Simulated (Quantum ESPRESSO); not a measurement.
# Bands by layer and vacuum level of the (100) face of bcc Ba (6-atom slab), part 6 of 7

Aim: the bands that angle-resolved photoemission would see on the (100) face of bcc Ba (6-atom slab), and the vacuum level. Spin–orbit coupling is left out of the bands unless a step names it.

Quantum ESPRESSO 7.5; DFT, PBEsol, plane waves, ultrasoft GBRV pseudopotentials, scalar-relativistic.

So far, work function, upper face (eV): step 5 (planar potential and vacuum level) 2.41.

### 7. Bands by layer (continued)

Peaks of A(k,E) at the labelled points: for each region the eleven nearest the zero at most, each over 6 % of that point's highest, and the highest may be left out; weight and spread sum the levels within three half widths or 0.3 eV, so near peaks share levels. Peaks of the spectral function, the first 40 of 70 rows:

| point | weight on | E (eV) | A (1/eV) | weight near the peak | rms spread of levels (eV) |
| --- | --- | --- | --- | --- | --- |
| M | total | -0.74 | 6.813 | 2 | 0 |
| M | total | -0.24 | 7.229 | 2 | 0 |
| M | total | 0.42 | 16.23 | 6 | 0.061 |
| M | total | 0.8 | 14 | 8 | 0.194 |
| M | total | 1.06 | 8.998 | 6 | 0.13 |
| M | total | 1.64 | 13.08 | 4 | 0.017 |
| M | total | 2.32 | 6.953 | 2 | 0 |
| M | top | -0.74 | 1.852 | 0.524 | 0 |
| M | top | -0.24 | 3.183 | 0.916 | 0 |
| M | top | 0.42 | 5.63 | 2.217 | 0.063 |
| M | top | 0.78 | 3.58 | 2.335 | 0.205 |
| M | top | 1.06 | 2.302 | 1.396 | 0.133 |
| M | top | 1.64 | 6.067 | 1.889 | 0.017 |
| M | top | 2.32 | 3.18 | 0.925 | 0 |
| M | middle | -0.74 | 3.108 | 0.951 | 0 |
| M | middle | -0.24 | 0.861 | 0.168 | 0 |
| M | middle | 0.4 | 5.135 | 1.565 | 0.038 |
| M | middle | 0.8 | 6.94 | 3.328 | 0.143 |
| M | middle | 1.06 | 4.389 | 3.208 | 0.128 |
| M | middle | 1.64 | 0.878 | 0.201 | 0.015 |
| M | middle | 2.32 | 0.473 | 0.111 | 0 |
| Γ | total | -2.6 | 3.405 | 1 | 0 |
| Γ | total | -2.14 | 3.463 | 1 | 0 |
| Γ | total | -1.42 | 3.514 | 1 | 0 |
| Γ | total | -0.7 | 4.754 | 2 | 0.091 |
| Γ | total | -0.26 | 8.254 | 4 | 0.12 |
| Γ | total | 0.36 | 4.118 | 1 | 0 |
| Γ | total | 0.78 | 7.113 | 3 | 0.098 |
| Γ | total | 1.68 | 15.53 | 7 | 0.125 |
| Γ | total | 2 | 17.93 | 8 | 0.119 |
| Γ | total | 2.66 | 8.256 | 3 | 0.066 |
| Γ | top | -2.6 | 0.933 | 0.265 | 0 |
| Γ | top | -2.14 | 1.503 | 0.447 | 0 |
| Γ | top | -1.42 | 1.184 | 0.335 | 0 |
| Γ | top | -0.7 | 1.698 | 0.651 | 0.089 |
| Γ | top | -0.52 | 1.625 | 1.642 | 0.197 |
| Γ | top | -0.24 | 3.024 | 1.244 | 0.117 |
| Γ | top | 0.36 | 1.412 | 0.333 | 0 |
| Γ | top | 0.78 | 2.992 | 1.216 | 0.094 |
| Γ | top | 1.66 | 5.655 | 2.278 | 0.113 |

States with weight above 0.08 nearest the zero at M of the zone, within the window kept, -2.6 to 2.8 eV (levels that the program groups as degenerate share a row):

| E (eV) | weight, total | weight, top | weight, middle |
| --- | --- | --- | --- |
| -0.73 | 2.00 | 0.52 | 0.95 |
| -0.23 | 2.00 | 0.92 | 0.17 |
| 0.38 | 2.00 | 0.57 | 0.86 |
| 0.41 | 2.00 | 0.71 | 0.58 |
| 0.52 | 2.00 | 0.94 | 0.12 |
| 0.76 | 2.00 | 0.52 | 0.97 |
| 0.83 | 2.00 | 0.40 | 1.20 |
| 1.07 | 2.00 | 0.48 | 1.05 |
| 1.62 | 2.00 | 0.97 | 0.06 |
| 1.65 | 2.00 | 0.92 | 0.14 |

States with weight above 0.08 nearest the zero at Γ of the zone, within the window kept, -2.6 to 2.8 eV (levels that the program groups as degenerate share a row):

| E (eV) | weight, total | weight, top | weight, middle |
| --- | --- | --- | --- |
| -1.42 | 1.00 | 0.34 | 0.33 |
| -0.71 | 1.00 | 0.40 | 0.20 |
| -0.53 | 1.00 | 0.25 | 0.49 |
| -0.38 | 1.00 | 0.17 | 0.67 |
| -0.25 | 1.00 | 0.39 | 0.21 |
| -0.23 | 1.00 | 0.43 | 0.14 |
| 0.36 | 1.00 | 0.33 | 0.33 |
| 0.74 | 1.00 | 0.44 | 0.01 |
| 0.81 | 1.00 | 0.44 | 0.04 |
| 0.98 | 1.00 | 0.34 | 0.33 |

States with weight above 0.08 nearest the zero at X of the zone, within the window kept, -2.6 to 2.8 eV (levels that the program groups as degenerate share a row):

| E (eV) | weight, total | weight, top | weight, middle |
| --- | --- | --- | --- |
| -0.85 | 2.00 | 0.71 | 0.59 |
| -0.82 | 2.00 | 0.30 | 1.39 |
| -0.69 | 2.00 | 0.98 | 0.04 |
| 0.36 | 2.00 | 0.90 | 0.19 |
| 0.71 | 2.00 | 0.52 | 0.96 |
| 0.75 | 2.00 | 0.69 | 0.62 |
| 1.06 | 2.00 | 0.52 | 0.96 |
| 1.08 | 2.00 | 0.84 | 0.32 |
| 1.66 | 2.00 | 0.81 | 0.35 |
| 1.66 | 2.00 | 0.66 | 0.68 |

### 8. Other settings: self-consistent run: smearing = "gauss" and degauss = 0.00735

This step: DFT, PBEsol, plane waves, ultrasoft GBRV pseudopotentials, scalar-relativistic; changed: smearing = "gauss", degauss = 0.00735 (Quantum ESPRESSO 7.5).

Some settings are changed to see whether the read-outs move.

File scf.in:

```
&control
  calculation = 'scf'
  prefix = 'pes'
  outdir = './tmp'
  pseudo_dir = './pp'
  tprnfor = .true.
/
&system
  ibrav = 0
  nat = 6
  ntyp = 1
  ecutwfc = 40.0
  ecutrho = 200.0
  occupations = 'smearing'
  nbnd = 51
  smearing = 'gauss'
  degauss = 0.00735
/
&electrons
  conv_thr = 3.6e-08
  mixing_beta = 0.3
  electron_maxstep = 120
  mixing_mode = 'local-TF'
/
ATOMIC_SPECIES
Ba 137.3270 ba_pbesol_v1.uspp.F.UPF
CELL_PARAMETERS angstrom
 5.012999940 0.000000000 0.000000000
 0.000000000 5.012999940 0.000000000
 0.000000000 0.000000000 28.532501800
ATOMIC_POSITIONS crystal
Ba 1.000000000 1.000000000 0.709251690
Ba 0.500000000 0.500000000 0.622519590
Ba 1.000000000 1.000000000 0.543923600
Ba 0.500000000 0.500000000 0.456076400
Ba 1.000000000 1.000000000 0.377480410
Ba 0.500000000 0.500000000 0.290748310
K_POINTS automatic
8 8 1 0 0 0
```

Launch:

```console
> OMP_NUM_THREADS=1 mpirun -n 4 pw.x -nk 4 -in scf.in > scf.out
```

What it wrote:

```text
[banner, memory and clock lines left out]
Program PWSCF v.7.5 starts

          URL

     Message from routine setup:
     using ibrav=0 with symmetry is DISCOURAGED, use correct ibrav instead

     G-vector sticks info

     bravais-lattice index     =            0
     lattice parameter (alat)  =       9.4732  a.u.
     unit-cell volume          =    4838.7352 (a.u.)^3
     number of atoms/cell      =            6
     number of atomic types    =            1
     number of electrons       =        60.00
     number of Kohn-Sham states=           51
     kinetic-energy cutoff     =      40.0000  Ry
     charge density cutoff     =     200.0000  Ry
     scf convergence threshold =      3.6E-08
     mixing beta               =       0.3000
     number of iterations used =            8  local-TF  mixing
     Exchange-correlation= SLA  PW   PSX  PSC
                           (   1   4  10   8   0   0   0)

     celldm(1)=   9.473197  celldm(2)=   0.000000  celldm(3)=   0.000000
     celldm(4)=   0.000000  celldm(5)=   0.000000  celldm(6)=   0.000000

     crystal axes: (cart. coord. in units of alat)
               a(1) = (   1.000000   0.000000   0.000000 )
               a(2) = (   0.000000   1.000000   0.000000 )
               a(3) = (   0.000000   0.000000   5.691702 )

     reciprocal axes: (cart. coord. in units 2 pi/alat)
               b(1) = (  1.000000  0.000000  0.000000 )
               b(2) = (  0.000000  1.000000  0.000000 )
               b(3) = (  0.000000  0.000000  0.175694 )

     PseudoPot. # 1 for Ba read from file:
     ./pp/ba_pbesol_v1.uspp.F.UPF
     Pseudo is Ultrasoft + core correction, Zval = 10.0
     Generated by new atomic code, or converted to UPF format
     Using radial grid of  907 points,  7 beta functions with:
                l(1) =   0
                l(2) =   0
                l(3) =   1
                l(4) =   1
                l(5) =   2
                l(6) =   2
                l(7) =   3
     Q(r) pseudized with  6 coefficients,  rinner =    1.700   1.700   1.700
                                                       1.700   1.700   1.700
                                                       1.700

     atomic species   valence    mass     pseudopotential
     Ba               10.00   137.32700     Ba( 1.00)

     16 Sym. Ops., with inversion, found ( 8 have fractional translation)

   Cartesian axes

     site n.     atom                  positions (alat units)
         1        Ba     tau(   1) = (   1.0000000   1.0000000   4.0368493  )
         2        Ba     tau(   2) = (   0.5000000   0.5000000   3.5431960  )
         3        Ba     tau(   3) = (   1.0000000   1.0000000   3.0958510  )
         4        Ba     tau(   4) = (   0.5000000   0.5000000   2.5958510  )
         5        Ba     tau(   5) = (   1.0000000   1.0000000   2.1485060  )
         6        Ba     tau(   6) = (   0.5000000   0.5000000   1.6548527  )

     number of k points=    15  Gaussian smearing, width (Ry)=  0.0073
                       cart. coord. in units 2pi/alat
        k(    1) = (   0.0000000   0.0000000   0.0000000), wk =   0.0312500
        k(    2) = (   0.0000000   0.1250000   0.0000000), wk =   0.1250000
        k(    3) = (   0.0000000   0.2500000   0.0000000), wk =   0.1250000
        k(    4) = (   0.0000000   0.3750000   0.0000000), wk =   0.1250000
        k(    5) = (   0.0000000  -0.5000000   0.0000000), wk =   0.0625000
        k(    6) = (   0.1250000   0.1250000   0.0000000), wk =   0.1250000
        k(    7) = (   0.1250000   0.2500000   0.0000000), wk =   0.2500000
        k(    8) = (   0.1250000   0.3750000   0.0000000), wk =   0.2500000
        k(    9) = (   0.1250000  -0.5000000   0.0000000), wk =   0.1250000
        k(   10) = (   0.2500000   0.2500000   0.0000000), wk =   0.1250000
        k(   11) = (   0.2500000   0.3750000   0.0000000), wk =   0.2500000
        k(   12) = (   0.2500000  -0.5000000   0.0000000), wk =   0.1250000
        k(   13) = (   0.3750000   0.3750000   0.0000000), wk =   0.1250000
        k(   14) = (   0.3750000  -0.5000000   0.0000000), wk =   0.1250000
        k(   15) = (  -0.5000000  -0.5000000   0.0000000), wk =   0.0312500

     Dense  grid:   231307 G-vectors     FFT dimensions: (  48,  48, 243)

     Smooth grid:   165153 G-vectors     FFT dimensions: (  40,  40, 225)

     Initial potential from superposition of free atoms

     starting charge      59.9171, renormalised to      60.0000

     negative rho (up, down):  5.756E-01 0.000E+00
     Starting wfcs are   78 randomized atomic wfcs

     per-process dynamical memory:   229.1 Mb

     Self-consistent Calculation

     iteration #  1     ecut=    40.00 Ry     beta= 0.30
     Davidson diagonalization with overlap
     ethr =  1.00E-02,  avg # of iterations =  2.0

     negative rho (up, down):  5.642E-01 0.000E+00

     total energy              =    -421.01876270 Ry
     estimated scf accuracy    <       1.35653287 Ry

     iteration #  2     ecut=    40.00 Ry     beta= 0.30
     Davidson diagonalization with overlap
     ethr =  2.26E-03,  avg # of iterations =  1.0

     negative rho (up, down):  5.233E-01 0.000E+00

     total energy              =    -420.91970872 Ry
     estimated scf accuracy    <       0.91765641 Ry

     iteration #  3     ecut=    40.00 Ry     beta= 0.30
     Davidson diagonalization with overlap
     ethr =  1.53E-03,  avg # of iterations =  1.0

     negative rho (up, down):  5.337E-01 0.000E+00

     total energy              =    -420.95523102 Ry
     estimated scf accuracy    <       0.07687183 Ry

     iteration #  4     ecut=    40.00 Ry     beta= 0.30
     Davidson diagonalization with overlap
     ethr =  1.28E-04,  avg # of iterations =  6.9

     negative rho (up, down):  5.365E-01 0.000E+00

     total energy              =    -420.94677924 Ry
     estimated scf accuracy    <       0.05254942 Ry

     iteration #  5     ecut=    40.00 Ry     beta= 0.30
     Davidson diagonalization with overlap
     ethr =  8.76E-05,  avg # of iterations =  4.3

     negative rho (up, down):  5.404E-01 0.000E+00

     total energy              =    -420.94900717 Ry
     estimated scf accuracy    <       0.01674680 Ry

     iteration #  6     ecut=    40.00 Ry     beta= 0.30
     Davidson diagonalization with overlap
     ethr =  2.79E-05,  avg # of iterations =  5.9

     negative rho (up, down):  5.397E-01 0.000E+00

     total energy              =    -420.94740576 Ry
     estimated scf accuracy    <       0.01610677 Ry

     iteration #  7     ecut=    40.00 Ry     beta= 0.30
     Davidson diagonalization with overlap
     ethr =  2.68E-05,  avg # of iterations =  6.3

     negative rho (up, down):  5.381E-01 0.000E+00

     total energy              =    -420.94589823 Ry
     estimated scf accuracy    <       0.00672726 Ry

     iteration #  8     ecut=    40.00 Ry     beta= 0.30
     Davidson diagonalization with overlap
     ethr =  1.12E-05,  avg # of iterations =  7.1

     negative rho (up, down):  5.429E-01 0.000E+00

     total energy              =    -420.94626290 Ry
     estimated scf accuracy    <       0.00909556 Ry

     iteration #  9     ecut=    40.00 Ry     beta= 0.30
     Davidson diagonalization with overlap
     ethr =  1.12E-05,  avg # of iterations =  2.3

     negative rho (up, down):  5.424E-01 0.000E+00

     total energy              =    -420.94713812 Ry
     estimated scf accuracy    <       0.00166888 Ry

     iteration # 10     ecut=    40.00 Ry     beta= 0.30
     Davidson diagonalization with overlap
     ethr =  2.78E-06,  avg # of iterations =  6.9

     negative rho (up, down):  5.445E-01 0.000E+00

     total energy              =    -420.94638694 Ry
     estimated scf accuracy    <       0.00627418 Ry

     iteration # 11     ecut=    40.00 Ry     beta= 0.30
     Davidson diagonalization with overlap
     ethr =  2.78E-06,  avg # of iterations =  9.4

     negative rho (up, down):  5.419E-01 0.000E+00

     total energy              =    -420.94693524 Ry
     estimated scf accuracy    <       0.00057328 Ry

     iteration # 12     ecut=    40.00 Ry     beta= 0.30
     Davidson diagonalization with overlap
     ethr =  9.55E-07,  avg # of iterations =  6.9

     negative rho (up, down):  5.374E-01 0.000E+00

     total energy              =    -420.94703996 Ry
     estimated scf accuracy    <       0.00008191 Ry

     iteration # 13     ecut=    40.00 Ry     beta= 0.30
     Davidson diagonalization with overlap
     ethr =  1.37E-07,  avg # of iterations =  7.7

     negative rho (up, down):  5.380E-01 0.000E+00

     total energy              =    -420.94705314 Ry
     estimated scf accuracy    <       0.00004358 Ry

     iteration # 14     ecut=    40.00 Ry     beta= 0.30
     Davidson diagonalization with overlap
     ethr =  7.26E-08,  avg # of iterations =  1.5

     negative rho (up, down):  5.377E-01 0.000E+00

     total energy              =    -420.94705802 Ry
     estimated scf accuracy    <       0.00000736 Ry

     iteration # 15     ecut=    40.00 Ry     beta= 0.30
     Davidson diagonalization with overlap
     ethr =  1.23E-08,  avg # of iterations =  3.9

     negative rho (up, down):  5.377E-01 0.000E+00

     total energy              =    -420.94705946 Ry
     estimated scf accuracy    <       0.00000066 Ry

     iteration # 16     ecut=    40.00 Ry     beta= 0.30
     Davidson diagonalization with overlap
     ethr =  1.11E-09,  avg # of iterations =  3.7

     negative rho (up, down):  5.377E-01 0.000E+00

     total energy              =    -420.94705969 Ry
     estimated scf accuracy    <       0.00000008 Ry

     iteration # 17     ecut=    40.00 Ry     beta= 0.30
     Davidson diagonalization with overlap
     ethr =  1.36E-10,  avg # of iterations =  2.3

     negative rho (up, down):  5.377E-01 0.000E+00

     End of self-consistent calculation

          k = 0.0000 0.0000 0.0000 ( 20745 PWs)   bands (ev):

   -27.4854 -27.4854 -26.7387 -26.7102 -26.6645 -26.6548 -12.6623 -12.6616
   -12.5596 -12.5596 -12.5595 -12.5595 -11.9991 -11.9991 -11.9805 -11.9739
   -11.8986 -11.8986 -11.8594 -11.7230 -11.7230 -11.7026 -11.6609 -11.6609
    -0.6140  -0.1508   0.5576   1.2653   1.4490   1.5990   1.7286   1.7455
     2.3366   2.7211   2.7840   2.9566   3.6033   3.6033   3.6613   3.6613
     3.7321   3.9166   3.9166   3.9797   4.0100   4.0100   4.0634   4.1647
     4.5021   4.6423   4.6423

          k = 0.0000 0.1250 0.0000 ( 20721 PWs)   bands (ev):

   -27.4850 -27.4850 -26.7354 -26.7084 -26.6656 -26.6573 -12.6628 -12.6621
   -12.5723 -12.5722 -12.5573 -12.5573 -12.0375 -11.9987 -11.9865 -11.9479
   -11.9332 -11.8922 -11.8100 -11.7575 -11.7293 -11.6763 -11.6739 -11.6734
    -0.4692  -0.0262   0.6454   1.3165   1.5387   1.6752   1.7274   1.8668
     2.3504   2.7154   2.8138   2.9206   3.3153   3.4086   3.4566   3.6139
     3.6167   3.7475   3.8322   3.9414   4.0921   4.2002   4.2903   4.3294
     4.4756   4.4821   4.6881

          k = 0.0000 0.2500 0.0000 ( 20679 PWs)   bands (ev):

   -27.4839 -27.4839 -26.7261 -26.7036 -26.6690 -26.6644 -12.6643 -12.6634
   -12.6025 -12.6022 -12.5520 -12.5519 -12.0816 -12.0539 -11.9506 -11.9460
   -11.9407 -11.8737 -11.7758 -11.7658 -11.7473 -11.7091 -11.7025 -11.6575
    -0.0618   0.3151   0.8539   1.3591   1.6619   1.7075   1.8732   2.1643
[...]
4.5587   4.5993   4.7415

          k = 0.0000 0.3750 0.0000 ( 20669 PWs)   bands (ev):

[...]
4.6860   4.8877   4.9430

          k = 0.0000-0.5000 0.0000 ( 20592 PWs)   bands (ev):

[...]
4.8430   4.8430   5.0702

          k = 0.1250 0.1250 0.0000 ( 20747 PWs)   bands (ev):

[...]
4.5415   4.6189   4.8911

          k = 0.1250 0.2500 0.0000 ( 20695 PWs)   bands (ev):

[...]
4.6316   4.7306   4.8254

          k = 0.1250 0.3750 0.0000 ( 20652 PWs)   bands (ev):

[...]
4.8753   4.9239   5.0857

          k = 0.1250-0.5000 0.0000 ( 20624 PWs)   bands (ev):

[...]
5.0709   5.0711   5.2149

          k = 0.2500 0.2500 0.0000 ( 20687 PWs)   bands (ev):

[...]
5.0276   5.0756   5.1721

          k = 0.2500 0.3750 0.0000 ( 20658 PWs)   bands (ev):

[...]
5.2475   5.2653   5.2720

          k = 0.2500-0.5000 0.0000 ( 20668 PWs)   bands (ev):

[...]
5.3173   5.3181   5.3916

          k = 0.3750 0.3750 0.0000 ( 20668 PWs)   bands (ev):

[...]
5.3896   5.4335   5.6073

          k = 0.3750-0.5000 0.0000 ( 20646 PWs)   bands (ev):

[...]
2.5246   2.5246   2.7209   2.7209   2.8610   2.8610   2.9104   2.9104
     3.3551   3.3551   3.5392   3.5392   4.2385   4.2385   5.0321   5.0321
     5.3876   5.3877   5.5537

          k =-0.5000-0.5000 0.0000 ( 20612 PWs)   bands (ev):

   -27.4797 -27.4797 -26.6977 -26.6977 -26.6752 -26.6752 -12.6410 -12.6410
   -12.6376 -12.6376 -12.6372 -12.6372 -12.1384 -12.1384 -12.0019 -12.0019
   -11.9073 -11.9073 -11.8305 -11.8305 -11.7594 -11.7594 -11.6637 -11.6637
     1.2493   1.2493   1.7452   1.7452   2.3597   2.3597   2.3946   2.3946
     2.5027   2.5027   2.7441   2.7441   2.8113   2.8113   3.0472   3.0472
     3.5981   3.5981   3.6327   3.6327   4.2994   4.2994   5.1841   5.1842
     5.4709   5.4709   5.5733

     the Fermi energy is     1.9728 ev

!    total energy              =    -420.94705977 Ry
     estimated scf accuracy    <       0.00000002 Ry
     smearing contrib. (-TS)   =      -0.00199565 Ry
     internal energy E=F+TS    =    -420.94506412 Ry

     The total energy is F=E-TS. E is the sum of the following terms:
     one-electron contribution =   -1222.84835183 Ry
     hartree contribution      =     615.63271540 Ry
     xc contribution           =    -164.74505505 Ry
     ewald contribution        =     351.01562737 Ry

     convergence has been achieved in  17 iterations

     negative rho (up, down):  5.377E-01 0.000E+00

     Forces acting on atoms (cartesian axes, Ry/au):

     atom    1 type  1   force =     0.00000000    0.00000000    0.00002478
     atom    2 type  1   force =     0.00000000    0.00000000    0.00098163
     atom    3 type  1   force =     0.00000000    0.00000000   -0.00307026
     atom    4 type  1   force =     0.00000000    0.00000000    0.00307026
     atom    5 type  1   force =     0.00000000    0.00000000   -0.00098163
     atom    6 type  1   force =     0.00000000    0.00000000   -0.00002478

     Total force =     0.004559     Total SCF correction =     0.000119

     XML data file, charge density, pseudopotentials, collected wavefunctions

                                        0.00s GPU  (     384 calls)
```

It took 3.1 min on 4 MPI ranks of Arm Neoverse V1, shared host; 12 min of CPU time.

This step gave:

* free energy: -5727.2765 eV
* Fermi energy: 1.973 eV

Against step 4 (now occupations gauss and smearing width 0.1 eV), the free energy moves by +1.8 meV an atom.

### 9. Other settings: planar potential: smearing = "gauss" and degauss = 0.00735

pp.x writes the bare plus Hartree potential and average.x takes its planar mean, whose flat part in the vacuum is the vacuum level.

File pp.in:

```
&inputpp
  prefix = 'pes'
  outdir = './tmp'
  filplot = 'v.dat'
  plot_num = 11
/
```

File average.in:

```
1
v.dat
1.0
400
3
3.779
```

Launch:

```console
> OMP_NUM_THREADS=1 pp.x -in pp.in > pp.out
> OMP_NUM_THREADS=1 average.x < average.in > average.out
```

What it wrote:

```text
[banner, memory and clock lines left out]
Program POST-PROC v.7.5 starts

          URL

     ./tmp/pes.save/

     IMPORTANT: XC functional enforced from input :
     Exchange-correlation= PBESOL
                           (   1   4  10   8   0   0   0)
     Any further DFT definition will be discarded
     Please, verify this is what you really want

     G-vector sticks info

     negative rho (up, down):  5.377E-01 0.000E+00

     Calling punch_plot, plot_num =  11
     Writing data to file  v.dat
     Message from routine chdens:
     namelist plot not found or invalid, exiting
```

The job ended after 3.8 s (1 MPI rank).

This step gave:

| Quantity | Value |
| --- | --- |
| work function, upper face | 2.416 eV |
| work function, lower face | 2.416 eV |

The planar mean, electrostatic potential oscillates, so the rows of the table below give means over windows of 2.35 Å about each position, cut where the curve ends. Its maxima inside the range that stand out by 2 % of the span (Å: eV): 9.6: -0.554, 11.9: -1.38, 14.3: -0.306, 16.6: -1.38, 19.0: -0.554. Its minima: 8.3: -3.67, 10.8: -3.18, 12.9: -3.31, 15.6: -3.31, 17.7: -3.18, 20.3: -3.67.

From the Fermi level. Planar mean, electrostatic potential against z; means over each step:

z (Å), planar mean, electrostatic potential (eV) and a bar from the least value:
```
     1.18       2.42 ##############################
     3.53       2.41 ##############################
     5.88       1.93 ###########################
     8.23      -2.27 
    10.58      -2.14 #
    12.93      -2.30 
    15.28      -2.15 #
    17.63      -2.26 #
    19.98      -2.34 
    22.33       1.58 #########################
    24.68       2.40 ##############################
    27.03       2.42 ##############################
```

(Continued in part 7 of 7.)

[Logs are printed without paths, hosts, clocks, repeated set-up lines and the standing remarks that a program may print on its own settings, such as how far it seeks lower states.]

[Hosts, paths, dates, database ids (printed as entryN), source tags and the programs' standing remarks are cut or masked in the printed files.]

[Maps of the electrostatic potential energy from the unnamed code leave out the sawtooth potential of an applied field or a dipole correction, so their vacuum need not be flat; work functions include it.]
